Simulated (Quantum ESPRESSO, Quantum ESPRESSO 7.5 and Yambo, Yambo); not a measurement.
**Cu3N (Pm-3m): a GW run with a negative gap**

Aim: the G0W0 gap of Cu3N (Pm-3m).

Method: PBE and many-body steps on it, plane waves, in Quantum ESPRESSO 7.5 and Yambo 5.3.0.

The database entry behind the starting cell differs from later determinations by our own check (0.1 to 0.3 % short, probably kX units), so it need not match the best structure at ambient conditions.

In doubt: a PseudoDojo file used here is known to give poor structures and forces, which bears on pressures, cells, forces and phonons.

**1. Starting point**

Symmetry: Pm-3m, No. 221, cubic system. The conventional cell has a = 3.807 Å, b = 3.807 Å, c = 3.807 Å, α = 90.00°, β = 90.00°, γ = 90.00°. Cu has 2 N at 1.90 Å nearest. Nearest to N lie 6 Cu at 1.90 Å. Farther neighbours and most contacts between anions are not listed.

The cell and positions come from the Crystallography Open Database and are kept as given unless a step says otherwise.

**2. Ground state**

This step: Quantum ESPRESSO 7.5; DFT, PBE, plane waves, norm-conserving pseudopotentials.

The ground-state density comes first.

File pw.in:

```
&control
  calculation = 'scf'
  prefix = 'x'
  outdir = 'o'
  pseudo_dir = 'pseudo'
/
&system
  ibrav = 0
  nat = 4
  ntyp = 2
  ecutwfc = 84.0
  nbnd = 37
  force_symmorphic = .true.
/
&electrons
  conv_thr = 1e-10
  electron_maxstep = 80
  mixing_beta = 0.5
/
ATOMIC_SPECIES
  Cu 63.546 Cu.upf
  N 14.007 N.upf
CELL_PARAMETERS angstrom
  3.8070000000 0.0000000000 0.0000000000
  0.0000000000 3.8070000000 0.0000000000
  0.0000000000 0.0000000000 3.8070000000
ATOMIC_POSITIONS crystal
  Cu 0.5000000000 0.0000000000 0.0000000000
  Cu 0.0000000000 0.5000000000 0.0000000000
  Cu 0.0000000000 0.0000000000 0.5000000000
  N 0.0000000000 0.0000000000 0.0000000000
K_POINTS automatic
  6 6 6 0 0 0
```

Started as:

```sh
> OMP_NUM_THREADS=1 mpirun -n 4 pw.x -nk 4 -in pw.in > pw.out
```

What it wrote:

```text
Program PWSCF v.7.5 starts

     This program is part of the open-source Quantum ESPRESSO suite
     for quantum simulation of materials; please cite
         "P. Giannozzi et al., J. Phys.:Condens. Matter 21 395502 (2009);
         "P. Giannozzi et al., J. Phys.:Condens. Matter 29 465901 (2017);
         "P. Giannozzi et al., J. Chem. Phys. 152 154105 (2020);
     in publications or presentations arising from this work. More details at
     Message from routine setup:
[...]
The total energy is the sum of the following terms:
     one-electron contribution =    -836.13914202 Ry
     hartree contribution      =     443.85284221 Ry
     xc contribution           =    -146.05522378 Ry
     ewald contribution        =    -619.96559687 Ry

     convergence has been achieved in  13 iterations

     XML data file, charge density, pseudopotentials, collected wavefunctions

=------------------------------------------------------------------------------=
   JOB DONE.
=------------------------------------------------------------------------------=
[key lines of the parts left out:]
!    total energy              =   -1158.30712046 Ry
```

It took 16 s on 4 MPI ranks of Arm Neoverse V2, shared host; peak memory 0.33 GiB; 63 s of CPU time.

Numbers from this step:

- total energy: -15759.5712 eV
- gap: 0.1586 eV
- k of the valence top: -0.5, -0.5, -0.5
- k of the conduction bottom: 0, -0.5, -0.5
- least direct gap: 0.6828 eV

The gap is indirect, with the least direct gap 0.52 eV higher.

**3. Bands along the symmetry lines**

The cheap functional maps the bands first; the places of the edges decide which points the dearer methods must see.

File pw.in:

```
&control
  calculation = 'bands'
  prefix = 'x'
  outdir = 'o'
  pseudo_dir = 'pseudo'
/
&system
  ibrav = 0
  nat = 4
  ntyp = 2
  ecutwfc = 84.0
  nbnd = 37
  force_symmorphic = .true.
/
&electrons
  conv_thr = 1e-9
  electron_maxstep = 80
  diago_full_acc = .true.
  diago_thr_init = 5e-6
/
ATOMIC_SPECIES
  Cu 63.546 Cu.upf
  N 14.007 N.upf
CELL_PARAMETERS angstrom
  3.8070000000 0.0000000000 0.0000000000
  0.0000000000 3.8070000000 0.0000000000
  0.0000000000 0.0000000000 3.8070000000
ATOMIC_POSITIONS crystal
  Cu 0.5000000000 0.0000000000 0.0000000000
  Cu 0.0000000000 0.5000000000 0.0000000000
  Cu 0.0000000000 0.0000000000 0.5000000000
  N 0.0000000000 0.0000000000 0.0000000000
K_POINTS crystal
  50
  0.00000000 0.00000000 0.00000000 1
  0.00000000 0.06250000 0.00000000 1
  0.00000000 0.12500000 0.00000000 1
  0.00000000 0.18750000 0.00000000 1
  0.00000000 0.25000000 0.00000000 1
  0.00000000 0.31250000 0.00000000 1
  0.00000000 0.37500000 0.00000000 1
  0.00000000 0.43750000 0.00000000 1
  0.00000000 0.50000000 0.00000000 1
  0.06250000 0.50000000 0.00000000 1
  0.12500000 0.50000000 0.00000000 1
  0.18750000 0.50000000 0.00000000 1
  0.25000000 0.50000000 0.00000000 1
  0.31250000 0.50000000 0.00000000 1
  0.37500000 0.50000000 0.00000000 1
  0.43750000 0.50000000 0.00000000 1
  0.50000000 0.50000000 0.00000000 1
  0.43750000 0.43750000 0.00000000 1
  0.37500000 0.37500000 0.00000000 1
  0.31250000 0.31250000 0.00000000 1
  0.25000000 0.25000000 0.00000000 1
  0.18750000 0.18750000 0.00000000 1
  0.12500000 0.12500000 0.00000000 1
  0.06250000 0.06250000 0.00000000 1
  0.00000000 0.00000000 0.00000000 1
  0.06250000 0.06250000 0.06250000 1
  0.12500000 0.12500000 0.12500000 1
  0.18750000 0.18750000 0.18750000 1
  0.25000000 0.25000000 0.25000000 1
  0.31250000 0.31250000 0.31250000 1
  0.37500000 0.37500000 0.37500000 1
  0.43750000 0.43750000 0.43750000 1
  0.50000000 0.50000000 0.50000000 1
  0.43750000 0.50000000 0.43750000 1
  0.37500000 0.50000000 0.37500000 1
  0.31250000 0.50000000 0.31250000 1
  0.25000000 0.50000000 0.25000000 1
  0.18750000 0.50000000 0.18750000 1
  0.12500000 0.50000000 0.12500000 1
  0.06250000 0.50000000 0.06250000 1
  0.00000000 0.50000000 0.00000000 1
  0.50000000 0.50000000 0.50000000 1
  0.50000000 0.50000000 0.43750000 1
  0.50000000 0.50000000 0.37500000 1
  0.50000000 0.50000000 0.31250000 1
  0.50000000 0.50000000 0.25000000 1
  0.50000000 0.50000000 0.18750000 1
  0.50000000 0.50000000 0.12500000 1
  0.50000000 0.50000000 0.06250000 1
  0.50000000 0.50000000 0.00000000 1
```

What it wrote:

```text
[banner, memory and clock lines left out]
Program PWSCF v.7.5 starts

     Atomic positions and unit cell read from directory:
     o/x.save/

     Message from routine setup:
     using ibrav=0 with symmetry is DISCOURAGED, use correct ibrav instead

     G-vector sticks info

     bravais-lattice index     =            0
     lattice parameter (alat)  =       7.1942  a.u.
     unit-cell volume          =     372.3447 (a.u.)^3
     number of atoms/cell      =            4
     number of atomic types    =            2
     number of electrons       =        62.00
[...]
k = 0.5000 0.5000 0.0625 (  4804 PWs)   bands (ev):

  -100.8970-100.8970-100.8970 -58.5488 -58.5268 -58.5089 -58.2273 -58.2140
[...]
15.3273  16.3383  16.3383  19.8095  19.8095

          k = 0.5000 0.5000 0.0000 (  4812 PWs)   bands (ev):

  -100.8970-100.8970-100.8970 -58.5475 -58.5282 -58.5089 -58.2274 -58.2108
[...]
8.5110   8.5110   8.6803   8.6803   8.7296   8.8138   8.8537   8.8537
     9.2571   9.2992   9.3017   9.6329  10.6498  10.6498  10.9993  11.8576
    15.1861  16.4776  16.4776  19.8555  19.8555

     XML data file, pseudopotentials, collected wavefunctions
```

Wall time 7.2 s (4 MPI ranks); peak memory 0.26 GiB.

Numbers from this step:

* gap: 0.1586 eV
* k of the valence top: 0.5, 0.5, 0.5
* k of the conduction bottom: 0.5, 0.5, 0
* least direct gap: 0.6786 eV

The gap is 0.159 eV, as in the run before at this level.

**4. G0W0**

This step: Yambo 5.3.0; G0W0 on PBE, plane waves, norm-conserving pseudopotentials.

Now the one-shot GW correction: screening in the RPA, then the self-energy of the levels asked for.

File gw3.in:

```
HF_and_locXC
gw0
dyson
ppa
em1d
rim_cut
RandQpts= 1000000
RandGvec= 1 RL
EXXRLvcs= 84 Ry
VXCRLvcs= 336 Ry
Chimod= "HARTREE"
% BndsRnXp
 1 | 89 |
%
NGsBlkXp= 7.5 Ry
% LongDrXp
 1 | 1 | 1 |
%
% GbndRnge
 1 | 89 |
%
DysSolver= "n"
ExtendOut
PPAPntXp= 27.21138 eV
% QPkrange
 10 | 10 | 30 | 33 |
 6 | 6 | 30 | 33 |
 9 | 9 | 30 | 33 |
 1 | 1 | 30 | 33 |
%
```

Started as:

```sh
> OMP_NUM_THREADS=1 mpirun -n 4 yambo -F gw3.in -J gw3 -C gw3 > gw3.log
```

What it wrote:

```text
 Yambo, version 5.3.0

 [02] CORE Variables Setup
 =========================

  [... cell, symmetries and grids as in the set-up ...]

  [02.05] Energies & Occupations
  ==============================

  [X] === General ===
  [X] Electronic Temperature                        :  0.000000  0.000000 [eV K]
  [X] Bosonic    Temperature                        :  0.000000  0.000000 [eV K]
  [X] Finite Temperature mode                       : no
  [X] El. density                                   :  0.11237E+25 [cm-3]
  [X] Fermi Level                                   :  11.69899 [eV]

  [X] === Gaps and Widths ===
  [X] Conduction Band Min                           :  0.158568 [eV]
  [X] Valence Band Max                              :  0.000000 [eV]
  [X] Filled Bands                                  :  31
  [X] Empty Bands                                   :   32   89
  [X] Direct Gap                                    :  0.682450 [eV]
  [X] Direct Gap localized at k                     :   9
  [X] Indirect Gap                                  :  0.158568 [eV]
  [X] Indirect Gap between kpts                     :  10   6
  [X] Last valence band width                       :  1.706758 [eV]
  [X] 1st conduction band width                     :  2.337703 [eV]

 [03] Transferred momenta grid and indexing
 ==========================================

 IBZ Q-points                                      :  10
 BZ  Q-points                                      :   64

 K/Q-points units:
 rlu = crystal or reduced units; cc = cartesian coordinates; iku = interal k-units

 Q [ 1]         [rlu]:  0.000000  0.000000  0.000000
 Q [ 2]         [rlu]:  0.000000  0.000000  0.250000
 Q [ 3]         [rlu]:  0.000000  0.000000 -0.500000
[...]
Q [ 8]         [rlu]:  0.250000  0.250000 -0.500000
 Q [ 9]         [rlu]:  0.250000 -0.500000 -0.500000
 Q [10]         [rlu]: -0.500000 -0.500000 -0.500000

 [04] Coloumb potential Random Integration (RIM)
 ===============================================

  [04.01] RIM initialization
  ==========================

  * Diagonal components only detected *

  8 x (sBL volume)        :  0.083273 [a.u.]
  sBZ random points       :  1000000
  Points outside the sBZ  :   7992674
  RL volume               :  0.666184 [a.u.]
  Integrated volume       :  0.666795 [a.u.]

  [04.02] RIM integrals
  =====================

  Gamma point sphere radius             :  0.079211 [a.u.]
  Points outside the sphere             :   799758
  [Int_sBZ(q=0) 1/q^2]*(Vol_sBZ)^(-1/3) =:  7.677921
                                 should be <:  7.795600

  Summary of Coulomb integrals for non-metallic bands |Q|[au] RIM/Bare

  Q [1] 0.100000E-4 0.984904 * Q [2] 0.218342 1.050352
  Q [4] 0.308783 1.048056 * Q [7] 0.378180 1.034451
  Q [3] 0.436685 1.019613 * Q [5] 0.488229 1.017752
  Q [8] 0.534828 1.015471 * Q [6] 0.617566 1.012155
[...]
NLCC RL compoments                               :   38641

 [xc] E_xc :  -55.53036 [Ha]
      E_xc :  -111.0607 [Ry]

  Local XC kind (lXC) : Perdew, Burke & Ernzerhof(X)+Perdew, Burke & Ernzerhof(C)
  Non-Local XC kind (nlXC) : Hartree-Fock

  Corrections @ K [1] :  [eV]
 <30|nlXC|30> = -41.69914 -0.14860E-16 <30|lXC|30> = -32.94112 -0.75527E-15
 <31|nlXC|31> = -41.09257 -0.83821E-17 <31|lXC|31> = -32.69490 -0.37763E-15
 <32|nlXC|32> = -24.60291 -0.34847E-17 <32|lXC|32> = -27.40885 -0.37763E-15
[...]
Corrections @ K [6] :  [eV]
[...]
Corrections @ K [9] :  [eV]
[...]
Corrections @ K [10] :  [eV]
[...]
<32|nlXC|32> = -6.723706 -0.77966E-18 <32|lXC|32> = -9.914492  0.47204E-16
 <33|nlXC|33> = -6.723602  0.27382E-17 <33|lXC|33> = -9.914488 -0.22865E-16

  [07.01] Hartree-Fock occupations report
  =======================================

  [Hartree-Fock] === General ===
  [Hartree-Fock] Electronic Temperature             :  0.000000  0.000000 [eV K]
  [Hartree-Fock] Bosonic    Temperature             :  0.000000  0.000000 [eV K]
  [Hartree-Fock] Finite Temperature mode            : no
  [Hartree-Fock] El. density                        :  0.11237E+25 [cm-3]
  [Hartree-Fock] Fermi Level                        :  11.69899 [eV]

  [Hartree-Fock] === Gaps and Widths ===
  [Hartree-Fock] Conduction Band Min                :  1.467514 [eV]
  [Hartree-Fock] Valence Band Max                   : -0.405407 [eV]
  [Hartree-Fock] Filled Bands                       :  31
  [Hartree-Fock] Empty Bands                        :   32   89
  [Hartree-Fock] Direct Gap                         :  2.823369 [eV]
  [Hartree-Fock] Direct Gap localized at k          :   8
  [Hartree-Fock] Indirect Gap                       :  1.872920 [eV]
  [Hartree-Fock] Indirect Gap between kpts          :   8   2
  [Hartree-Fock] Last valence band width            :  9.699022 [eV]
  [Hartree-Fock] 1st conduction band width          :  2.453722 [eV]

 [08] Dyson equation: Newton solver
 ==================================

  [08.01] G0W0 (W PPA)
  ====================

  [  GW  ] Bands range     :    1   89
  [GW/PPA] G damping       :  0.100000 [eV]

  QP @ state[ 1 ] K range:  1  1
  QP @ state[ 1 ] b range:   30   33
  QP @ state[ 2 ] K range:   6   6
  QP @ state[ 2 ] b range:   30   33
  QP @ state[ 3 ] K range:   9  10
  QP @ state[ 3 ] b range:   30   33

   Sc/G bands                                       :    1   89
   Sc/G damping                                     :  0.100000 ev
   Sc bands terminator                              : no
   Sx RL components                                 :   5041

   QP @ state[ 1 ] K range                          :  1  1
   QP @ state[ 1 ] b range                          :   30   33
   QP @ state[ 2 ] K range                          :   6   6
   QP @ state[ 2 ] b range                          :   30   33
   QP @ state[ 3 ] K range                          :   9  10
   QP @ state[ 3 ] b range                          :   30   33
   GF energies kind                                 : Perdew, Burke & Ernzerhof(X)+Perdew, Burke & Ernzerhof(C)
   GF WF`s kind                                     : Perdew, Burke & Ernzerhof(X)+Perdew, Burke & Ernzerhof(C)
   Xs energies kind                                 : Perdew, Burke & Ernzerhof(X)+Perdew, Burke & Ernzerhof(C)
   Xs WF`s kind                                     : Perdew, Burke & Ernzerhof(X)+Perdew, Burke & Ernzerhof(C)

 [11] Game Over & Game summary
```

The G0W0 gap on the mesh is -0.101 eV.

**5. The gaps**

```
 run  starting gap (eV)  gap (eV)
G0W0              0.159    -0.101
```

**6. Outcome**

```yaml
outcome: negative gap, no value to quote
settings: 4×4×4 mesh, 89 bands, screening to 102 eV
```

What this shows: The lowest empty level came out 0.10 eV under the highest filled one. A one-shot correction keeps the start's filling, so a negative gap says that the order of the edge states has changed or that the run is at fault; it is no gap of the crystal. No run here shows the cause. The 4×4×4 mesh is coarse for this cell, which bears on the long-range parts of exchange and screening. A d shell, filled or nearly so, lies near the gap. One-shot GW converges very slowly in bands there, not always from below, and on a semilocal start the gap tends to come out low; starts rich in exact exchange can overshoot instead.

[Paths, hosts, dates, memory and timing lines, banners, echoed tables and standing remarks are left out of the program output.]

[Logs are printed without paths, hosts, clocks, repeated set-up lines and the standing remarks that a program may print on its own settings, such as how far it seeks lower states.]

[Runs of the session that timed out or met a known fault of the program may be left out.]

[Hosts, paths, dates, database ids (printed as entryN), source tags and the programs' standing remarks are cut or masked in the printed files.]
